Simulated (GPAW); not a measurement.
## Angle-resolved view of the (100) face of hcp Be (16-atom slab)

How far below the vacuum do the levels of the (100) face of hcp Be (16-atom slab) lie, and where along the normal do they sit?

Method: DFT, PBEsol, PAW datasets of GPAW, plane waves, scalar-relativistic, in GPAW 26.7.0.

### Step 1. Starting point

The cell holds 16 atoms: 16 Be. Cell: a = 2.285 Å, b = 3.584 Å, c = 28.514 Å, α = 90.0°, β = 90.0°, γ = 90.0°. It derives from Be. How the cell was made: stoichiometric; both faces alike. Regions: L1, 1 atom (1 Be); L2, 1 atom (1 Be); L3, 1 atom (1 Be); mid, 4 atoms (4 Be); rest, 9 atoms (9 Be). Vacuum lies along c.

As a file:

```xyz
16
Lattice="2.2853 0.0000 0.0000 0.0000 3.5842 0.0000 0.0000 0.0000 28.5136" Properties=species:S:1:pos:R:3
Be    1.1426    0.8961   21.5136
Be    2.2853    2.6882   20.8539
Be    2.2853    0.8961   19.5345
Be    1.1426    2.6882   18.8748
Be    1.1426    0.8961   17.5553
Be    2.2853    2.6882   16.8956
Be    2.2853    0.8961   15.5762
Be    1.1426    2.6882   14.9165
Be    1.1426    0.8961   13.5971
Be    2.2853    2.6882   12.9374
Be    2.2853    0.8961   11.6180
Be    1.1426    2.6882   10.9583
Be    1.1426    0.8961    9.6388
Be    2.2853    2.6882    8.9791
Be    2.2853    0.8961    7.6597
Be    1.1426    2.6882    7.0000
```

### Step 2. Relaxing the atoms

The cut or typed positions aren't at rest, and spectra shift with geometry, so the relaxation comes first. 6 atoms are held to stand for the bulk.

Contents of run.py:

```python
import json
import numpy as np
from ase import Atoms
from ase.parallel import paropen
from gpaw import GPAW, PW, FermiDirac, Mixer, MixerDif, setup_paths
from ase.constraints import FixAtoms
from ase.optimize import BFGS

setup_paths.insert(0, '.')
atoms = Atoms(['Be', 'Be', 'Be', 'Be', 'Be', 'Be', 'Be', 'Be', 'Be', 'Be', 'Be', 'Be', 'Be', 'Be', 'Be', 'Be'],
              cell=[[2.2853, 0.0, 0.0], [0.0, 3.5842, 0.0], [0.0, 0.0, 28.513604]],
              scaled_positions=[[0.5, 0.25, 0.754503], [1.0, 0.75, 0.731367], [1.0, 0.25, 0.685093], [0.5, 0.75, 0.661957], [0.5, 0.25, 0.615683], [1.0, 0.75, 0.592547], [1.0, 0.25, 0.546273], [0.5, 0.75, 0.523137], [0.5, 0.25, 0.476863], [1.0, 0.75, 0.453727], [1.0, 0.25, 0.407453], [0.5, 0.75, 0.384317], [0.5, 0.25, 0.338043], [1.0, 0.75, 0.314907], [1.0, 0.25, 0.268633], [0.5, 0.75, 0.245497]],
              pbc=(True, True, True))
params = dict(mode=PW(420),
              xc='PBEsol',
              kpts={'size': (14, 8, 1), 'gamma': True},
              occupations=FermiDirac(0.05),
              nbands=-13,
              maxiter=200,
              txt='gs.txt',
              mixer=Mixer(0.05, 8, 80))
atoms.set_constraint(FixAtoms([5, 6, 7, 8, 9, 10]))
atoms.calc = calc = GPAW(**params)
opt = BFGS(atoms, trajectory='relax.traj', logfile='relax.log')
done = opt.run(fmax=0.03, steps=45)
atoms.get_potential_energy()
ef = calc.get_fermi_level()
nk, ns = len(calc.get_ibz_k_points()), calc.get_number_of_spins()
out = dict(free=atoms.get_potential_energy(force_consistent=True), ef=ef, nel=calc.get_number_of_electrons(), cell=atoms.cell[:], frac=atoms.get_scaled_positions(wrap=False),
           eig=[[calc.get_eigenvalues(k, s) for k in range(nk)] for s in range(ns)], forces=atoms.get_forces(apply_constraint=False), done=bool(done))
out['v'] = calc.get_electrostatic_potential().mean(axis=(0, 1))
with paropen('out.json', 'w') as f:
    json.dump(out, f, default=lambda a: a.tolist())
```

The run is started by

```bash
$ gpaw-setup -f PBEsol Be > setup.log
$ OMP_NUM_THREADS=1 mpirun -n 4 gpaw python run.py > run.log
```

Numbers of over 12 decimals in the logs are rounded to 6 here.

What it wrote:

```text
__  _  _
 | _ |_)|_||  |
 |__||  | ||/\| - 26.7.0

units:  Angstrom and eV
cores:  4
OpenMP: True

Versions:

Paths:

Git-hashes:

OMP_NUM_THREADS: 1

Environment variables:
  GPAW_CPUPY:          False
  GPAW_DEBUG:          False
  GPAW_MPI_BACKEND:    cgpaw
  GPAW_MPI_OPTIONS:    None
  GPAW_NO_C_EXTENSION: False
  GPAW_NO_GPU_MPI:     False
  GPAW_TRACE:          False
  GPAW_USE_GPUS:       False

Input parameters:
  mode=PW(ecut=420.0),
  kpts=MonkhorstPack(size=(14, 8, 1), gamma=True),
  maxiter=200,
  mixer=Pulay(name='pulay', nmaxold=8, beta=0.05, weight=80, sigma=0.015, g_ss=None),
  nbands=-13,
  occupations=Occupations(name='fermi-dirac', width=0.05, fixmagmom=False),
  xc=XC(name='PBEsol')

Diagonalizing LCAO Hamiltonian
Converting LCAO to pw mode
   .-----.
  /|     |
 * |     |
 | |     |
 | |     |
 | |     |
 | |     |
 | |     |
 | |     |
 | |     |
 | BeBe  |
 | |     |
 | |  Be |
 Be|     |
 | |     |
 | BeBe  |
 | |     |
 Be|  Be |
 | |     |
 | |     |
 | BeBe  |
 | |     |
 Be|  Be |
 | |     |
 | Be    |
 | | Be  |
 | |     |
 Be|  Be |
 | |     |
[...]
| .-----.
 |/     /
 *-----*

Atoms  # Å, Bohr magnetons
|    | symbol |        x |        y |         z |    initial magnetic moments |
|----|--------|----------|----------|-----------|-----------------------------|
|  0 |     Be | 1.142650 | 0.896050 | 21.513600 | ( 0.0000,  0.0000,  0.0000) |
|  1 |     Be | 2.285300 | 2.688150 | 20.853909 | ( 0.0000,  0.0000,  0.0000) |
|  2 |     Be | 2.285300 | 0.896050 | 19.534471 | ( 0.0000,  0.0000,  0.0000) |
|  3 |     Be | 1.142650 | 2.688150 | 18.874780 | ( 0.0000,  0.0000,  0.0000) |
|  4 |     Be | 1.142650 | 0.896050 | 17.555341 | ( 0.0000,  0.0000,  0.0000) |
|  5 |     Be | 2.285300 | 2.688150 | 16.895651 | ( 0.0000,  0.0000,  0.0000) |
|  6 |     Be | 2.285300 | 0.896050 | 15.576212 | ( 0.0000,  0.0000,  0.0000) |
|  7 |     Be | 1.142650 | 2.688150 | 14.916521 | ( 0.0000,  0.0000,  0.0000) |
|  8 |     Be | 1.142650 | 0.896050 | 13.597083 | ( 0.0000,  0.0000,  0.0000) |
|  9 |     Be | 2.285300 | 2.688150 | 12.937392 | ( 0.0000,  0.0000,  0.0000) |
| 10 |     Be | 2.285300 | 0.896050 | 11.617953 | ( 0.0000,  0.0000,  0.0000) |
| 11 |     Be | 1.142650 | 2.688150 | 10.958263 | ( 0.0000,  0.0000,  0.0000) |
| 12 |     Be | 1.142650 | 0.896050 |  9.638824 | ( 0.0000,  0.0000,  0.0000) |
| 13 |     Be | 2.285300 | 2.688150 |  8.979133 | ( 0.0000,  0.0000,  0.0000) |
| 14 |     Be | 2.285300 | 0.896050 |  7.659695 | ( 0.0000,  0.0000,  0.0000) |
| 15 |     Be | 1.142650 | 2.688150 |  7.000004 | ( 0.0000,  0.0000,  0.0000) |

Unit cell  # Å
| periodic |        x |        y |         z |   lengths |    angles |
|----------|----------|----------|-----------|-----------|-----------|
|      yes | 2.285300 | 0.000000 |  0.000000 |  2.285300 | 90.000000 |
|      yes | 0.000000 | 3.584200 |  0.000000 |  3.584200 | 90.000000 |
|      yes | 0.000000 | 0.000000 | 28.513604 | 28.513604 | 90.000000 |

Number of symmetries: 4
Symmetry operations  # r_c * U_cc + t_c -> r_c
|   | kind |            matrix            |
|---|------|------------------------------|
| 0 |  E   |  1, 0, 0,  0, 1, 0,  0, 0, 1 |
| 1 |  C2  |  1, 0, 0,  0,-1, 0,  0, 0,-1 |
| 2 |  σ   | -1, 0, 0,  0, 1, 0,  0, 0, 1 |
| 3 |  i   | -1, 0, 0,  0,-1, 0,  0, 0,-1 |

BZ-sampling:
  Number of BZ points: 112
  Number of IBZ points: 40

  Monkhorst-Pack size: [14, 8, 1]
  Monkhorst-Pack shift: [0.035714, 0.0625, 0.0]

K-points  # in reciprocal-cell coordinates
|     |                                coordinates |     weight |
|-----|--------------------------------------------|------------|
|   0 | (  0.00000000,   0.00000000,   0.00000000) | 0.00892857 |
|   1 | (  0.00000000,   0.12500000,   0.00000000) | 0.01785714 |
|   2 | (  0.00000000,   0.25000000,   0.00000000) | 0.01785714 |
|   3 | (  0.00000000,   0.37500000,   0.00000000) | 0.01785714 |
|   4 | (  0.00000000,   0.50000000,   0.00000000) | 0.00892857 |
|   5 | (  0.07142857,   0.00000000,   0.00000000) | 0.01785714 |
|   6 | (  0.07142857,   0.12500000,   0.00000000) | 0.03571429 |
|   7 | (  0.07142857,   0.25000000,   0.00000000) | 0.03571429 |
|   8 | (  0.07142857,   0.37500000,   0.00000000) | 0.03571429 |
|   9 | (  0.07142857,   0.50000000,   0.00000000) | 0.01785714 |
| ... |                                            |            |
|  39 | (  0.50000000,   0.50000000,   0.00000000) | 0.00892857 |

Plane wave coefficients: 4610
Cutoff: 420.0 eV

Spin-components: 1 (collinear spins)
Bands:           29
Projectors:      80
Spin-degeneracy: 2
Datatype:        complex128

  Storage: CPU
  Wave functions: 84_095_360 bytes (21_023_840 per core)
  Projectors: 86_995_200 bytes (21_748_800 per core)

Parallelization:
  kpt:    4
  domain: 1
  band:   1

Density:
  Valence electrons: 32.0
  Components: 1
  Grid points: [ 12  18 135]
  Charge: 0.0  # |e|

Potential:
  Grid points: [ 12  18 135]

species:
  Be:
    name:    Beryllium
    Z:       4.0
    valence: 2
    core:    2
    charge:  0.0  # [|e|]
    compensation charges:
      type: gauss
      rc: 0.25  # [Å]
      lmax: 2
    cutoffs:
      filter: 1.42  # [Å]
      core: 1.77  # [Å]
    projectors
    | kind |    occ | energy [eV] | rcut [Å] |
    |------|--------|-------------|----------|
    |   2s |  2.000 |      -5.543 |    0.794 |
    |   2p |  0.000 |      -1.968 |    0.794 |
    |    s |        |      21.668 |    0.794 |
    |    p |        |      25.243 |    0.794 |
    |    d |        |       0.000 |    0.794 |

    Using partial waves for Be as LCAO basis

Reference energy: -6328.424584  # eV

eigensolver:
  PPCG
  Converge bands: occupied
  niter=2

density mixing:
  Pulay-Mixer
  Linear mixing parameters: 0.05
  Old densities: 8
  Fourier metric: weight=80, sigma=0.015

occupation numbers:
  Fermi-Dirac:
    width: 0.0500  # eV

poisson solver:
  ecut: 3360.0  # eV

xc functional:
  name: PBEsol with 2 nearest neighbor stencil

Initialization done in: 2.219 s

convergence criteria:
- Maximum [total energy] change in last 3 cyles: 0.0005 eV / valence electron
- Maximum integral of absolute [dens]ity change: 0.0001 electrons / valence electron
- Maximum integral of absolute [eigenst]ate change: 4e-08 eV^2 / valence electron
maximum number of iterations: 200

SCF iterations
|iter     |     time |      energy | eigst |  dens |
|---------|----------|-------------|-------|-------|
|iter:   1|       0s |  -62.344359 | +0.19 |       |
|iter:   2|       1s |  -61.770896 | -1.19 | -1.05 |
|iter:   3|       3s |  -61.583048 | -2.82 | -1.11 |
[...]
dipole moment: (-19.352423, -0.000140, -0.001113)  # |e|*Ang

Fermi level: 1.928
Eigenvalues  # (at kpt = [0.000, 0.000, 0.000])
| band index |      eig [eV] | occ [0-2] |
|------------|---------------|-----------|
[...]
|        ... |               |           |
[...]
|        ... |               |           |
[...]
No gap
No difference between direct/indirect transitions

Forces  # eV/Ang
|       x |        y |        z |
|---------|----------|----------|
[...]
Force computation time: 0.353  # s
   .-----.
  /|     |
 * |     |
[...]
|Be Be  |
[...]
| |  Be |
 |Be     |
[...]
| BBe   |
[...]
Be|  Be |
[...]
| BeBe  |
[...]
Be|  Be |
[...]
|Be     |
 | |Be   |
[...]
|Be Be  |
[...]
| .-----.
 |/     /
 *-----*

Atoms  # Å, Bohr magnetons
|    | symbol |        x |        y |         z |    initial magnetic moments |
|----|--------|----------|----------|-----------|-----------------------------|
[...]
Unit cell  # Å
| periodic |        x |        y |         z |   lengths |    angles |
|----------|----------|----------|-----------|-----------|-----------|
|      yes | 2.285300 | 0.000000 |  0.000000 |  2.285300 | 90.000000 |
|      yes | 0.000000 | 3.584200 |  0.000000 |  3.584200 | 90.000000 |
|      yes | 0.000000 | 0.000000 | 28.513604 | 28.513604 | 90.000000 |

Initialization done in: 0.373 s

convergence criteria:
- Maximum [total energy] change in last 3 cyles: 0.0005 eV / valence electron
- Maximum integral of absolute [dens]ity change: 0.0001 electrons / valence electron
- Maximum integral of absolute [eigenst]ate change: 4e-08 eV^2 / valence electron
maximum number of iterations: 200

SCF iterations
|iter     |     time |      energy | eigst |  dens |
|---------|----------|-------------|-------|-------|
|iter:   1|     142s |  -61.475464c| -3.84 |       |
[...]
|iter:   6|     148s |  -61.472884c| -7.05 | -3.59 |
|iter:   7|     149s |  -61.472883c| -7.17 | -3.68 |
|iter:   8|     150s |  -61.472880c| -7.83c| -3.93 |
|iter:   9|     151s |  -61.472881c| -7.47c| -4.25c|

Converged in 9 steps
SCF loop duration: 9.775 s (1.086 s/step)
Energy contributions relative to reference atoms: (reference = -6328.424584)

Energy contributions:
  Kinetic:          47.600085
  Coulomb:         -21.623622
  Zero:              0.003936
  External:          0.000000
  Xc:              -87.441669
  Entropy:          -0.023223
  Spinorbit:         0.000000
  ----------------------------
  Free energy:     -61.484492
  Extrapolated:    -61.472881

dipole moment: (-19.352294, -0.000128, -0.001017)  # |e|*Ang

Fermi level: 1.928
Eigenvalues  # (at kpt = [0.000, 0.000, 0.000])
| band index |      eig [eV] | occ [0-2] |
|------------|---------------|-----------|
[...]
|        ... |               |           |
[...]
|        ... |               |           |
[...]
No gap
No difference between direct/indirect transitions

Forces  # eV/Ang
|       x |        y |        z |
|---------|----------|----------|
[...]
Force computation time: 0.352  # s
   .-----.
  /|     |
 * |     |
[...]
|Be Be  |
[...]
| |  Be |
 Be|     |
[...]
| BBe   |
[...]
Be|  Be |
[...]
| BeBe  |
[...]
Be|  Be |
[...]
| Be    |
 | |Be   |
 | |     |
 |Be Be  |
 | |     |
 | |     |
 | |     |
 | |     |
 | |     |
 | |     |
 | |     |
 | .-----.
 |/     /
 *-----*

Atoms  # Å, Bohr magnetons
|    | symbol |        x |        y |         z |    initial magnetic moments |
|----|--------|----------|----------|-----------|-----------------------------|
[...]
|  8 |     Be | 1.142650 | 0.896050 | 13.597083 | ( 0.0000,  0.0000,  0.0000) |
|  9 |     Be | 2.285300 | 2.688150 | 12.937392 | ( 0.0000,  0.0000,  0.0000) |
| 10 |     Be | 2.285300 | 0.896050 | 11.617953 | ( 0.0000,  0.0000,  0.0000) |
| 11 |     Be | 1.142650 | 2.688150 | 11.027688 | ( 0.0000,  0.0000,  0.0000) |
| 12 |     Be | 1.142650 | 0.896050 |  9.657471 | ( 0.0000,  0.0000,  0.0000) |
| 13 |     Be | 2.285300 | 2.688150 |  9.117260 | ( 0.0000,  0.0000,  0.0000) |
| 14 |     Be | 2.285300 | 0.896050 |  7.724346 | ( 0.0000,  0.0000,  0.0000) |
| 15 |     Be | 1.142650 | 2.688150 |  7.244730 | ( 0.0000,  0.0000,  0.0000) |

Unit cell  # Å
| periodic |        x |        y |         z |   lengths |    angles |
|----------|----------|----------|-----------|-----------|-----------|
|      yes | 2.285300 | 0.000000 |  0.000000 |  2.285300 | 90.000000 |
|      yes | 0.000000 | 3.584200 |  0.000000 |  3.584200 | 90.000000 |
|      yes | 0.000000 | 0.000000 | 28.513604 | 28.513604 | 90.000000 |

Initialization done in: 0.373 s

convergence criteria:
- Maximum [total energy] change in last 3 cyles: 0.0005 eV / valence electron
- Maximum integral of absolute [dens]ity change: 0.0001 electrons / valence electron
- Maximum integral of absolute [eigenst]ate change: 4e-08 eV^2 / valence electron
maximum number of iterations: 200

SCF iterations
|iter     |     time |      energy | eigst |  dens |
|---------|----------|-------------|-------|-------|
|iter:   1|     152s |  -61.517402 | -3.31 |       |
|iter:   2|     154s |  -61.478487 | -3.66 | -1.86 |
|iter:   3|     155s |  -61.474830 | -4.77 | -2.29 |
|iter:   4|     156s |  -61.473241c| -4.45 | -2.50 |
|iter:   5|     157s |  -61.473331c| -5.54 | -3.04 |
|iter:   6|     158s |  -61.473113c| -6.05 | -3.06 |
|iter:   7|     159s |  -61.473097c| -6.15 | -3.45 |
|iter:   8|     160s |  -61.473085c| -6.77 | -3.46 |
|iter:   9|     162s |  -61.473082c| -7.18 | -3.70 |
|iter:  10|     162s |  -61.473081c| -7.84c| -4.24c|

Converged in 10 steps
SCF loop duration: 10.803 s (1.080 s/step)
Energy contributions relative to reference atoms: (reference = -6328.424584)

Energy contributions:
  Kinetic:          47.393322
  Coulomb:         -21.482368
  Zero:              0.003923
  External:          0.000000
  Xc:              -87.376351
  Entropy:          -0.023213
  Spinorbit:         0.000000
  ----------------------------
  Free energy:     -61.484687
  Extrapolated:    -61.473081

dipole moment: (-19.352154, 0.000300, 0.002388)  # |e|*Ang

Fermi level: 1.928
Eigenvalues  # (at kpt = [0.000, 0.000, 0.000])
| band index |      eig [eV] | occ [0-2] |
|------------|---------------|-----------|
[...]
|        ... |               |           |
[...]
|         16 |         2.181 |     0.013 |
|         17 |         2.965 |     0.000 |
|         18 |         3.048 |     0.000 |
|         19 |         3.115 |     0.000 |
|         20 |         3.352 |     0.000 |
|         21 |         3.398 |     0.000 |
|         22 |         3.593 |     0.000 |
|        ... |               |           |
|         28 |         7.871 |     0.000 |

No gap
No difference between direct/indirect transitions

Forces  # eV/Ang
|       x |        y |        z |
|---------|----------|----------|
[...]
| 0.00000 |  0.00000 | -0.00362 |  # Be   8
| 0.00000 | -0.00000 |  0.17900 |  # Be   9
| 0.00000 |  0.00000 |  0.00978 |  # Be  10
| 0.00000 | -0.00000 |  0.01823 |  # Be  11
| 0.00000 |  0.00000 |  0.01111 |  # Be  12
| 0.00000 |  0.00000 |  0.02645 |  # Be  13
| 0.00000 | -0.00000 | -0.02112 |  # Be  14
| 0.00000 |  0.00000 | -0.01605 |  # Be  15

Force computation time: 0.348  # s

timing:  # [seconds]
  Total:  165.882  # ━━━━━━━━━━━━━━━━━━━━━━━━━━━━━━━━━━━━━━━━━━━━━━━━━━━━━━━━
  Init:     1.930  # ╸
  SCF:    155.041  # ━━━━━━━━━━━━━━━━━━━━━━━━━━━━━━━━━━━━━━━━━━━━━━━━━━━━╸
  Forces:   4.209  # ━╸
  Move:     4.085  # ━╸

Max RSS: 271.949  # MiB
```

Wall time 2.8 min (4 MPI ranks of AMD EPYC 9R45, shared host); 11 min of CPU time.

Step by step:

| step | energy less that of the first step (eV) | largest force (eV/Å) |
| --- | --- | --- |
| 1 | 0.0000 | 0.5115 |
| 2 | -0.0103 | 0.4838 |
| 3 | -0.0815 | 0.1908 |
| 4 | -0.0832 | 0.1777 |
| 5 | -0.0947 | 0.1302 |
| 6 | -0.0964 | 0.1367 |
| 7 | -0.0995 | 0.1798 |
| 8 | -0.1072 | 0.2355 |
| 9 | -0.1154 | 0.2129 |
| 10 | -0.1211 | 0.1025 |
| 11 | -0.1221 | 0.0375 |
| 12 | -0.1223 | 0.0265 |

The atoms that moved most (Å):

| atom | dx | dy | dz | length |
| --- | --- | --- | --- | --- |
| Be16 | 0.000 | 0.000 | 0.245 | 0.245 |
| Be1 | 0.000 | 0.000 | -0.245 | 0.245 |
| Be3 | 0.000 | 0.000 | -0.138 | 0.138 |
| Be14 | 0.000 | 0.000 | 0.138 | 0.138 |
| Be5 | 0.000 | 0.000 | -0.069 | 0.069 |
| Be12 | 0.000 | 0.000 | 0.069 | 0.069 |
| Be15 | 0.000 | 0.000 | 0.065 | 0.065 |
| Be2 | 0.000 | 0.000 | -0.065 | 0.065 |

The relaxed structure:

```xyz
16
Lattice="2.2853 0.0000 0.0000 0.0000 3.5842 0.0000 0.0000 0.0000 28.5136" Properties=species:S:1:pos:R:3
Be    1.1426    0.8961   21.2689
Be    2.2853    2.6881   20.7893
Be    2.2853    0.8961   19.3963
Be    1.1426    2.6882   18.8561
Be    1.1426    0.8960   17.4859
Be    2.2853    2.6882   16.8957
Be    2.2853    0.8961   15.5762
Be    1.1426    2.6882   14.9165
Be    1.1426    0.8961   13.5971
Be    2.2853    2.6882   12.9374
Be    2.2853    0.8961   11.6180
Be    1.1426    2.6882   11.0277
Be    1.1426    0.8961    9.6575
Be    2.2853    2.6882    9.1173
Be    2.2853    0.8961    7.7243
Be    1.1426    2.6881    7.2447
```

Numbers from this step:

| Quantity | Value |
| --- | --- |
| free energy | -61.4847 eV |
| Fermi energy | 1.928 eV |
| work function, upper face | 4.572 eV |
| work function, lower face | 4.572 eV |

The relaxation ends 7.6 meV an atom lower, with a reported largest force of 0.026 eV/Å.

(Continued in part 2 of 3.)

[Logs are printed without paths, hosts, clocks, repeated set-up lines and the standing remarks that a program may print on its own settings, such as how far it seeks lower states.]

[Hosts, paths, dates, database ids (printed as entryN), source tags and the programs' standing remarks are cut or masked in the printed files.]

[Maps of the electrostatic potential energy from the unnamed code leave out the sawtooth potential of an applied field or a dipole correction, so their vacuum need not be flat; work functions include it.]
